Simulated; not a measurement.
Consider Li2CoCl4, space group Cmmm.

```xyz
7
Lattice="3.6192 -4.9156 0.0000 3.6192 4.9156 0.0000 0.0000 0.0000 3.5895" Properties=species:S:1:pos:R:3 pbc="T T T"
Li    1.8096   -2.4578    1.7947
Li    1.8096    2.4578    1.7947
Co    0.0000    0.0000    0.0000
Cl    5.5830    0.0000    1.7947
Cl    3.6192   -2.6197    0.0000
Cl    1.6554    0.0000    1.7947
Cl    3.6192    2.6197    0.0000
```

Method: PBEsol with U = 3.5 eV on Co d; plane-wave spin-polarised DFT, collinear, default PAW files, self-consistent single point. Run with cutoff 420 eV, 6×6×8 k-mesh, Fermi-Dirac occupations, smearing width 0.1 eV, initial order ferro +, supercell matrix ([1, 0, 0], [0, 1, 0], [0, 0, 1]), start orbitals atoms, PAW set soft 2, starting moments 0 0 3 0 0 0 0 μB. The run is spin-polarised. Functional: PBEsol with U = 3.5 eV on Co d. The cell is a computed entry of a database, at its computed volume; whether it is the phase that this substance takes at low temperature was not checked, so the results belong to this structure alone.

Question: Give the site moment at this level of theory.

The site moments add up to 2.81 μB, near the cell's 3.00 μB; the rest lies between the atoms. Symmetry leaves 4 kinds of site among the 7 atoms, and equivalent atoms carry values of equal size. Of the site moment by atom, the largest in size is 2.54 μB, on Co3.

Site moment by atom:

```csv
atom,site moment (μB)
Li1,0.00
Li2,0.00
Co3,2.54
Cl4,0.09
Cl5,0.05
Cl6,0.09
Cl7,0.05
```

Measured cost: 2.6 min on 4 threads of Arm Neoverse V1, shared host (SCF, PBEsol+U, spin-polarised, Li2CoCl4, 7 atoms, k-mesh 6×6×8, cutoff 420 eV).

[Logs and program files are shortened in this print: banners, set-up blocks, solver, clock and traceback lines can be left out without a mark of their own.]

[Logs are printed without paths, hosts, clocks, repeated set-up lines and the standing remarks that a program may print on its own settings, such as how far it seeks lower states.]

[Hosts, paths, dates, database ids (printed as entryN), source tags and the programs' standing remarks are cut or masked in the printed files.]

[Where a cell is said to come from a database of computed structures, the database is the Materials Project.]
